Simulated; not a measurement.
# InP (F-43m): mode 4 T2 against volume, fitted and tested on a withheld row

The database entry behind the starting cell differs from later determinations by our own check (0.1 to 0.3 % short, probably kX units), so it need not match the best structure at ambient conditions.

System: InP (F-43m), 1 P and 1 In in the cell. From the study “InP (F-43m): zone-centre modes under pressure”.

Method: DFT PBE, scalar-relativistic, plane waves, PAW; PAW set soft_1. Settings shared by all rows: cutoff 420 eV. The gap on the mesh falls to 0.12 eV within the series; members under 0.15 eV ran without the field response. With the field response the log warns that the k mesh is coarse for the force constants too, so the frequencies are to be taken as unconverged. These are harmonic frequencies at zero temperature: anharmonic shifts, linewidths and thermal expansion are left out. Only the zone centre was solved, so an instability at another wavevector cannot show here.

Without the LO-TO term; each mode is tracked from rest by its pattern, and modes that stay within 0.3 cm⁻¹ of each other stand once; shape and atoms are relaxed in each cell where symmetry leaves them free.

The table, with one value held back:

```csv
volume (Å³/atom),mode 4 T2 (cm⁻¹)
23.814,325.88
24.343,316.82
24.872,308.14
25.401,299.81
25.931,291.81
26.195,287.93
26.46,?
26.989,276.73
27.518,269.60
28.047,262.73
```

In doubt: the program warns that the response may not be converged on this k-mesh (in some of the runs), which bears on the force constants and all frequencies.

Q: Choose a law, fit it, and give the withheld mode 4 T2 (volume = 26.46 Å³/atom).

**Law.** A mode obeys ln ω = const − γ ln V where its Grüneisen parameter γ is constant; over this range γ drifts, so a cubic in u = ln(V/26.195) is fitted. In symbols, ln ω = c0 + c1 u + c2 u² + c3 u³, with mode 4 T2 in cm⁻¹.

**Fit.** Least squares on 9 rows gives c0 = 5.6627, c1 = -1.322, c2 = -0.26285 and c3 = -0.2277.

```csv
volume (Å³/atom),ln ω,computed,fit,computed − fit
23.814,5.7865,325.88,325.867,0.013
24.343,5.7583,316.82,316.813,0.007
24.872,5.7306,308.14,308.135,0.005
25.401,5.7031,299.81,299.810,0.000
25.931,5.6761,291.81,291.799,0.011
26.195,5.6627,287.93,287.925,0.005
26.989,5.6230,276.73,276.714,0.016
27.518,5.5969,269.60,269.589,0.011
28.047,5.5711,262.73,262.721,0.009
```

At u = 0 the slope gives γ = −c1 = 1.32, and γ changes by −2 c2 = 0.526 per unit of ln V.

**Prediction.** At volume = 26.46 Å³/atom, the fit gives ln ω = 5.6494, so the law predicts 284.111 cm⁻¹. The computed value is 284.13 cm⁻¹, 0.019 above the prediction (under 0.1 % of it). The row lies between fitted rows, so this is an interpolation.

Wall times in the study that this comes from, which may hold more runs than are used here (PBE, InP, 2 atoms, cutoff 420 eV), all on 4 threads of AMD EPYC 9B14 (Zen 4), shared host:

| run | k-mesh | runs | wall time |
| --- | --- | --- | --- |
| cell relaxation | 8×8×8 | 1 | 1.9 s |
| cell relaxation | 10×10×10 | 1 | 1.5 s |
| cell relaxation | 20×20×20 | 1 | 6.4 s |
| DFPT phonons | 20×20×20 | 10 | 23 s to 1.7 min each |
| SCF | 20×20×20 | 9 | 2.2 to 2.6 s each |

[Logs are printed without paths, hosts, clocks, repeated set-up lines and the standing remarks that a program may print on its own settings, such as how far it seeks lower states.]

[Hosts, paths, dates, database ids (printed as entryN), source tags and the programs' standing remarks are cut or masked in the printed files.]
